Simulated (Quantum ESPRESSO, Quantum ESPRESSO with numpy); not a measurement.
# Zn2SeS: band edges against volume, part 3 of 3

How do the gap and the masses of Zn2SeS follow its volume? The cell was relaxed beforehand at this level; its volume lies 2.0 % under that of the starting entry.

Quantum ESPRESSO 7.5; DFT PBEsol, scalar-relativistic, plane waves, GBRV ultrasoft pseudopotentials.

So far, gap (eV): step 4 (band edges, V/V0 = 1) 1.43; step 8 (cell volume +2.0 %) 1.35; step 10 (cell volume -4.0 %) 1.58; step 12 (cell volume +4.0 %) 1.28; step 14 (cell volume -6.0 %) 1.66.

### Step 16. Band edges, V/V0 = 1.06

bands.in reads:

```
&CONTROL
  verbosity = 'high'
  calculation   = 'bands'
  prefix        = 'x'
  outdir        = './tmp'
  pseudo_dir    = './pseudo'
/
&SYSTEM
  nbnd = 36
  ibrav       = 0
  nat         = 4
  ntyp        = 3
  ecutwfc     = 45.0
  ecutrho     = 270.0
  occupations = 'smearing'
  smearing    = 'gaussian'
  degauss     = 0.001
/
&ELECTRONS
  diago_full_acc = .true.
  diago_thr_init = 1.0d-9
  conv_thr         = 1.0d-10
  mixing_beta      = 0.7
  electron_maxstep = 100
/
ATOMIC_SPECIES
 Zn     65.3800  Zn.upf
 Se     78.9710  Se.upf
 S      32.0600  S.upf
CELL_PARAMETERS angstrom
     1.979035069    1.142596430    6.465544802
    -1.979035069    1.142596430    6.465544802
     0.000000000   -2.285192860    6.465544803
ATOMIC_POSITIONS crystal
 Zn     0.003769377   0.003769377   0.003769377
 Zn     0.496395948   0.496395948   0.496395948
 Se     0.624596219   0.624596219   0.624596219
 S      0.125237457   0.125237457   0.125237457
K_POINTS crystal
 106
   0.000000000  0.000000000  0.000000000 1
   0.002519786 -0.002519786  0.000000000 1
   0.001454799  0.001454799 -0.002909598 1
   0.008232187  0.008232187  0.008232187 1
   0.002810456 -0.000753059 -0.002057396 1
   0.000753059 -0.002810456  0.002057396 1
   0.007602793  0.004039278  0.005821035 1
  -0.004039278 -0.007602793 -0.005821035 1
      [... 98 more points cut here ...]
```

Command:

```sh
> OMP_NUM_THREADS=1 mpirun -n 4 pw.x -nk 4 -in bands.in > bands.out
```

Output:

```text
[banner, memory and clock lines left out]
Program PWSCF v.7.5

     Atomic positions and unit cell read from directory:
     ./tmp/x.save/
     Atomic positions from file used, from input discarded

     Message from routine setup:
     using ibrav=0 with symmetry is DISCOURAGED, use correct ibrav instead

     G-vector sticks info

     bravais-lattice index     =            0
     lattice parameter (alat)  =      12.9616  a.u.
     unit-cell volume          =     591.9695 (a.u.)^3
     number of atoms/cell      =            4
     number of atomic types    =            3
[...]
12.5878  14.4316  16.4347  17.1487

          k =-0.0000 0.0000 0.0087 (  2961 PWs)   bands (ev):

  -118.7515-118.6212 -73.0878 -73.0784 -73.0784 -72.9520 -72.9520 -72.9444
[...]
12.5874  14.4305  16.4347  17.1478

     [... levels at further points cut ...]
          k = 0.0189-0.0189-0.0189 (  2963 PWs)   bands (ev):

  -118.7515-118.6212 -73.0878 -73.0784 -73.0784 -72.9521 -72.9520 -72.9444
[...]
-0.0064   0.1035   0.1038   0.1990   0.8815   5.0062   5.0159   5.9449
     6.1287   6.1456   7.3914   8.8072  11.9719  11.9842  12.0380  12.5790
    12.5925  14.4328  16.4499  17.1439

     XML data file, pseudopotentials, collected wavefunctions
```

Run time: 74 s. Hardware: 4 MPI ranks of Arm Neoverse V1, shared host; peak memory 0.17 GiB.

Principal masses from central differences at 0.008 and 0.03 1/Å; none where several bands meet, where no mass tensor could be fitted or where the gap at the point is too small for a parabola; 0.04 and 0.08 1/Å away from Γ, extrapolated to zero step, since the plane-wave count jumps with k. Band extrema:

| band | point | k1 | k2 | k3 | valleys in the zone | degeneracy | E - E_VBM (eV) | direct gap there (eV) | m1 (m_e) | m2 (m_e) | m3 (m_e) | DOS mass of one valley (m_e) | conductivity mass (m_e) | non-parabolicity (1/eV) |
| --- | --- | --- | --- | --- | --- | --- | --- | --- | --- | --- | --- | --- | --- | --- |
| conduction | Γ | 0 | 0 | 0 | 1 | 1 | 1.213 | 1.213 | 0.115 | 0.115 | 0.119 | 0.116 | 0.116 | 0.81 |
| valence | Γ | 0 | 0 | 0 | 1 | 2 | 0 | 1.213 | - | - | - | - | - | - |

The gap is 1.213 eV, -214 meV against the first member of the series.

### Step 17. Cell, V/V0 = 0.91

The cell differs from the one that the last finished run ended in (a 6.858 → 6.519 Å, b 6.858 → 6.519 Å, c 6.858 → 6.519 Å).

relax.in reads:

```
&CONTROL
  calculation   = 'vc-relax'
  prefix        = 'x'
  outdir        = './tmp'
  pseudo_dir    = './pseudo'
  tprnfor       = .true.
  tstress       = .true.
  forc_conv_thr = 1.5d-04
  etot_conv_thr = 1.0d-06
  nstep         = 40
/
&SYSTEM
  ibrav       = 0
  nat         = 4
  ntyp        = 3
  ecutwfc     = 45.0
  ecutrho     = 270.0
  occupations = 'smearing'
  smearing    = 'gaussian'
  degauss     = 0.001
/
&ELECTRONS
  conv_thr         = 1.0d-10
  mixing_beta      = 0.7
  electron_maxstep = 100
/
&IONS
/
&CELL
  press_conv_thr = 0.1
  cell_dofree    = 'shape'
/
ATOMIC_SPECIES
 Zn     65.3800  Zn.upf
 Se     78.9710  Se.upf
 S      32.0600  S.upf
CELL_PARAMETERS angstrom
     1.880651384    1.085794583    6.146544597
    -1.880651384    1.085794583    6.146544597
     0.000000000   -2.171589165    6.146544597
ATOMIC_POSITIONS crystal
 Zn     0.003929241   0.003929241   0.003929241
 Zn     0.496223298   0.496223298   0.496223298
 Se     0.624329737   0.624329737   0.624329737
 S      0.125516724   0.125516724   0.125516724
K_POINTS automatic
 6 6 6 0 0 0
```

Command:

```sh
> OMP_NUM_THREADS=1 mpirun -n 4 pw.x -nk 4 -in relax.in > relax.out
```

Output:

```text
[banner, memory and clock lines left out]
Program PWSCF v.7.5

     Message from routine setup:
     using ibrav=0 with symmetry is DISCOURAGED, use correct ibrav instead

     G-vector sticks info

     bravais-lattice index     =            0
     lattice parameter (alat)  =      12.3189  a.u.
     unit-cell volume          =     508.2002 (a.u.)^3
     number of atoms/cell      =            4
     number of atomic types    =            3
[...]
atom    4 type  3   force =     0.00000000   -0.00000000   -0.00003027

     Total force =     0.000087     Total SCF correction =     0.000001

     Computing stress (Cartesian axis) and pressure

          total   stress  (Ry/bohr**3)                   (kbar)     P=       84.40
[...]
0.00000000   0.00057389  -0.00000000            0.00       84.42       -0.00
  -0.00000000  -0.00000000   0.00057349           -0.00       -0.00       84.36

     XML data file, charge density, pseudopotentials, collected wavefunctions
[key lines of the parts left out:]
!    total energy              =    -989.99644734 Ry
the Fermi energy is    10.0356 ev
convergence has been achieved in  13 iterations
```

Wall time 4.9 min (4 MPI ranks); peak memory 0.17 GiB.

The pressure is 8.44 GPa.

### Step 18. Band edges, V/V0 = 0.91

bands.in reads:

```
&CONTROL
  verbosity = 'high'
  calculation   = 'bands'
  prefix        = 'x'
  outdir        = './tmp'
  pseudo_dir    = './pseudo'
/
&SYSTEM
  nbnd = 36
  ibrav       = 0
  nat         = 4
  ntyp        = 3
  ecutwfc     = 45.0
  ecutrho     = 270.0
  occupations = 'smearing'
  smearing    = 'gaussian'
  degauss     = 0.001
/
&ELECTRONS
  diago_full_acc = .true.
  diago_thr_init = 1.0d-9
  conv_thr         = 1.0d-10
  mixing_beta      = 0.7
  electron_maxstep = 100
/
ATOMIC_SPECIES
 Zn     65.3800  Zn.upf
 Se     78.9710  Se.upf
 S      32.0600  S.upf
CELL_PARAMETERS angstrom
     1.880247668    1.085561497    6.149184383
    -1.880247668    1.085561497    6.149184383
     0.000000000   -2.171122994    6.149184383
ATOMIC_POSITIONS crystal
 Zn     0.004310558   0.004310558   0.004310558
 Zn     0.495830329   0.495830329   0.495830329
 Se     0.623892835   0.623892835   0.623892835
 S      0.125965278   0.125965278   0.125965278
K_POINTS crystal
 106
   0.000000000  0.000000000  0.000000000 1
   0.002394006 -0.002394006  0.000000000 1
   0.001382180  0.001382180 -0.002764360 1
   0.007829385  0.007829385  0.007829385 1
   0.002670166 -0.000715469 -0.001954697 1
   0.000715469 -0.002670166  0.001954697 1
   0.007229029  0.003843393  0.005536211 1
  -0.003843393 -0.007229029 -0.005536211 1
      [... 98 more points cut here ...]
```

Command:

```sh
> OMP_NUM_THREADS=1 mpirun -n 4 pw.x -nk 4 -in bands.in > bands.out
```

Output:

```text
[banner, memory and clock lines left out]
Program PWSCF v.7.5

     Atomic positions and unit cell read from directory:
     ./tmp/x.save/
     Atomic positions from file used, from input discarded

     Message from routine setup:
     using ibrav=0 with symmetry is DISCOURAGED, use correct ibrav instead

     G-vector sticks info

     bravais-lattice index     =            0
     lattice parameter (alat)  =      12.3189  a.u.
     unit-cell volume          =     508.2002 (a.u.)^3
     number of atoms/cell      =            4
     number of atomic types    =            3
[...]
14.7210  17.0463  19.2997  19.8123

          k = 0.0000 0.0000 0.0083 (  2599 PWs)   bands (ev):

  -117.0358-116.8784 -71.3690 -71.3616 -71.3616 -71.2070 -71.2070 -71.2029
[...]
14.7205  17.0450  19.2997  19.8141

     [... levels at further points cut ...]
          k = 0.0180-0.0180-0.0180 (  2581 PWs)   bands (ev):

  -117.0358-116.8783 -71.3690 -71.3616 -71.3615 -71.2070 -71.2070 -71.2029
[...]
1.6864   1.8141   1.8162   1.8987   2.0606   6.9355   6.9456   8.1118
     8.3412   8.3542  10.1586  11.3052  14.0042  14.0161  14.1201  14.7120
    14.7262  17.0525  19.3136  19.7690

     XML data file, pseudopotentials, collected wavefunctions
```

Elapsed: 98 s, on 4 MPI ranks; peak memory 0.17 GiB; 6.5 min of CPU time.

Principal masses from central differences at 0.008 and 0.03 1/Å; none where several bands meet, where no mass tensor could be fitted or where the gap at the point is too small for a parabola; 0.04 and 0.08 1/Å away from Γ, extrapolated to zero step, since the plane-wave count jumps with k. Band extrema:

```csv
band,point,k1,k2,k3,valleys in the zone,degeneracy,E - E_VBM (eV),direct gap there (eV),m1 (m_e),m2 (m_e),m3 (m_e),DOS mass of one valley (m_e),conductivity mass (m_e),non-parabolicity (1/eV)
conduction,Γ,0,0,0,1,1,1.777,1.777,0.152,0.152,0.157,0.154,0.153,-
valence,Γ,0,0,0,1,2,0,1.777,-,-,-,-,-,-
```

The gap is 1.777 eV, +351 meV against the first member of the series.

### Step 19. Cell, V/V0 = 0.88

The cell differs from the one that the last finished run ended in (a 6.521 → 6.446 Å, b 6.521 → 6.446 Å, c 6.521 → 6.446 Å).

Edit relax.in of step 17 so:

```diff
@@ -37,5 +37,5 @@
 CELL_PARAMETERS angstrom
-     1.880651384    1.085794583    6.146544597
-    -1.880651384    1.085794583    6.146544597
-     0.000000000   -2.171589165    6.146544597
+     1.859753527    1.073729200    6.078244004
+    -1.859753527    1.073729200    6.078244004
+     0.000000000   -2.147458399    6.078244004
 ATOMIC_POSITIONS crystal
```

Command:

```sh
> OMP_NUM_THREADS=1 mpirun -n 4 pw.x -nk 4 -in relax.in > relax.out
```

Output:

```text
[banner, memory and clock lines left out]
Program PWSCF v.7.5

     Message from routine setup:
     using ibrav=0 with symmetry is DISCOURAGED, use correct ibrav instead

     G-vector sticks info

     bravais-lattice index     =            0
     lattice parameter (alat)  =      12.1820  a.u.
     unit-cell volume          =     491.4464 (a.u.)^3
     number of atoms/cell      =            4
     number of atomic types    =            3
[...]
atom    4 type  3   force =     0.00000000   -0.00000000   -0.00001200

     Total force =     0.000111     Total SCF correction =     0.000000

     Computing stress (Cartesian axis) and pressure

          total   stress  (Ry/bohr**3)                   (kbar)     P=      123.19
[...]
-0.00000000   0.00083774  -0.00000000           -0.00      123.24       -0.00
  -0.00000000  -0.00000000   0.00083685           -0.00       -0.00      123.11

     XML data file, charge density, pseudopotentials, collected wavefunctions
[key lines of the parts left out:]
!    total energy              =    -989.98428015 Ry
the Fermi energy is    10.6364 ev
convergence has been achieved in  13 iterations
```

It took 4.7 min on 4 MPI ranks; peak memory 0.17 GiB.

The pressure is 12.32 GPa.

### Step 20. Band edges, V/V0 = 0.88

bands.in reads:

```
&CONTROL
  verbosity = 'high'
  calculation   = 'bands'
  prefix        = 'x'
  outdir        = './tmp'
  pseudo_dir    = './pseudo'
/
&SYSTEM
  nbnd = 36
  ibrav       = 0
  nat         = 4
  ntyp        = 3
  ecutwfc     = 45.0
  ecutrho     = 270.0
  occupations = 'smearing'
  smearing    = 'gaussian'
  degauss     = 0.001
/
&ELECTRONS
  diago_full_acc = .true.
  diago_thr_init = 1.0d-9
  conv_thr         = 1.0d-10
  mixing_beta      = 0.7
  electron_maxstep = 100
/
ATOMIC_SPECIES
 Zn     65.3800  Zn.upf
 Se     78.9710  Se.upf
 S      32.0600  S.upf
CELL_PARAMETERS angstrom
     1.859240872    1.073433218    6.081596417
    -1.859240872    1.073433218    6.081596417
     0.000000000   -2.146866436    6.081596417
ATOMIC_POSITIONS crystal
 Zn     0.004464386   0.004464386   0.004464386
 Zn     0.495669159   0.495669159   0.495669159
 Se     0.623730204   0.623730204   0.623730204
 S      0.126135251   0.126135251   0.126135251
K_POINTS crystal
 106
   0.000000000  0.000000000  0.000000000 1
   0.002367259 -0.002367259  0.000000000 1
   0.001366738  0.001366738 -0.002733475 1
   0.007743329  0.007743329  0.007743329 1
   0.002640334 -0.000707475 -0.001932859 1
   0.000707475 -0.002640334  0.001932859 1
   0.007149265  0.003801456  0.005475360 1
  -0.003801456 -0.007149265 -0.005475360 1
      [... 98 more points cut here ...]
```

Command:

```sh
> OMP_NUM_THREADS=1 mpirun -n 4 pw.x -nk 4 -in bands.in > bands.out
```

Output:

```text
[banner, memory and clock lines left out]
Program PWSCF v.7.5

     Atomic positions and unit cell read from directory:
     ./tmp/x.save/
     Atomic positions from file used, from input discarded

     Message from routine setup:
     using ibrav=0 with symmetry is DISCOURAGED, use correct ibrav instead

     G-vector sticks info

     bravais-lattice index     =            0
     lattice parameter (alat)  =      12.1820  a.u.
     unit-cell volume          =     491.4464 (a.u.)^3
     number of atoms/cell      =            4
     number of atomic types    =            3
[...]
15.2305  17.6482  19.9791  20.3840

          k =-0.0000 0.0000 0.0082 (  2473 PWs)   bands (ev):

  -116.6403-116.4716 -70.9724 -70.9662 -70.9662 -70.7998 -70.7998 -70.7969
[...]
15.2301  17.6469  19.9791  20.3854

     [... levels at further points cut ...]
          k = 0.0178-0.0178-0.0178 (  2483 PWs)   bands (ev):

  -116.6403-116.4716 -70.9724 -70.9662 -70.9662 -70.7998 -70.7998 -70.7970
[...]
2.0767   2.2011   2.2147   2.2306   2.4203   7.4056   7.4158   8.6393
     8.8794   8.8919  10.8203  11.9073  14.4852  14.4970  14.6182  15.2215
    15.2359  17.6555  19.9926  20.3423

     XML data file, pseudopotentials, collected wavefunctions
```

Elapsed: 1.8 min, on 4 MPI ranks; peak memory 0.17 GiB.

Principal masses from central differences at 0.008 and 0.03 1/Å; none where several bands meet, where no mass tensor could be fitted or where the gap at the point is too small for a parabola; 0.04 and 0.08 1/Å away from Γ, extrapolated to zero step, since the plane-wave count jumps with k. Band extrema:

| band | point | k1 | k2 | k3 | valleys in the zone | degeneracy | E - E_VBM (eV) | direct gap there (eV) | m1 (m_e) | m2 (m_e) | m3 (m_e) | DOS mass of one valley (m_e) | conductivity mass (m_e) | non-parabolicity (1/eV) |
| --- | --- | --- | --- | --- | --- | --- | --- | --- | --- | --- | --- | --- | --- | --- |
| conduction | Γ | 0 | 0 | 0 | 1 | 1 | 1.902 | 1.902 | 0.16 | 0.16 | 0.168 | 0.162 | 0.162 | - |
| valence | Γ | 0 | 0 | 0 | 1 | 2 | 0 | 1.902 | - | - | - | - | - | - |

The gap is 1.902 eV, +476 meV against the first member of the series.

### Step 21. The series

This step: DFT PBEsol, scalar-relativistic, plane waves, GBRV ultrasoft pseudopotentials (Quantum ESPRESSO with numpy post-processing).

Volume imposed, shape and ions relaxed. Series, by row:

```
V/V0  strain of the first free axis  strain of the second free axis  pressure (GPa)  volume (Å³/atom)  gap (eV)  VBM  CBM  electron conductivity mass (m_e)  hole conductivity mass (m_e)
0.88                              -                               -           12.32             18.21     1.902    Γ    Γ                             0.162                         0.597
0.91                              -                               -            8.44             18.83     1.777    Γ    Γ                             0.153                         0.623
0.94                              -                               -            5.16             19.45     1.656    Γ    Γ                             0.145                          0.65
0.96                              -                               -            3.26             19.86     1.578    Γ    Γ                              0.14                         0.666
0.98                              -                               -            1.55             20.27     1.502    Γ    Γ                             0.135                         0.683
   1                              -                               -            0.03             20.69     1.427    Γ    Γ                              0.13                         0.701
1.02                              -                               -           -1.34              21.1     1.353    Γ    Γ                             0.126                         0.719
1.04                              -                               -           -2.57             21.52     1.282    Γ    Γ                             0.121                         0.736
1.06                              -                               -           -3.67             21.93     1.213    Γ    Γ                             0.116                         0.754
```

### Step 22. What came out

```json
{
  "V/V0 = 0.88": "gap 1.902 eV, electron conductivity mass 0.162 mₑ, pressure 12.3 GPa",
  "V/V0 = 0.91": "gap 1.777 eV, electron conductivity mass 0.153 mₑ, pressure 8.4 GPa",
  "V/V0 = 0.94": "gap 1.656 eV, electron conductivity mass 0.145 mₑ, pressure 5.2 GPa",
  "V/V0 = 0.96": "gap 1.578 eV, electron conductivity mass 0.14 mₑ, pressure 3.3 GPa",
  "V/V0 = 0.98": "gap 1.502 eV, electron conductivity mass 0.135 mₑ, pressure 1.6 GPa",
  "V/V0 = 1": "gap 1.427 eV, electron conductivity mass 0.13 mₑ, pressure 0.0 GPa",
  "V/V0 = 1.02": "gap 1.353 eV, electron conductivity mass 0.126 mₑ, pressure -1.3 GPa",
  "V/V0 = 1.04": "gap 1.282 eV, electron conductivity mass 0.121 mₑ, pressure -2.6 GPa",
  "V/V0 = 1.06": "gap 1.213 eV, electron conductivity mass 0.116 mₑ, pressure -3.7 GPa"
}
```

A parabola through the 5 volumes nearest rest with the conduction minimum at Γ gives dE_g/dlnV = -3.70 eV at V/V0 = 1, and the pressures give a bulk modulus of 72 GPa there, so the gap moves by 51 meV/GPa. The structure type is kept, and no dislocations or phase changes relieve the strain. Masses in the series are curvatures where the edge is a single band and thermal averages where it is degenerate or crowded, so they are not all alike in kind. Semilocal functionals usually give gaps that are too small, and light masses that are too light along with them. Spin–orbit coupling is left out, which can shift and split bands of the heavier elements.

[Launcher and loader lines and one remark on files are left out of these logs.]

[Logs are printed without paths, hosts, clocks, repeated set-up lines and the standing remarks that a program may print on its own settings, such as how far it seeks lower states.]

[Hosts, paths, dates, database ids (printed as entryN), source tags and the programs' standing remarks are cut or masked in the printed files.]
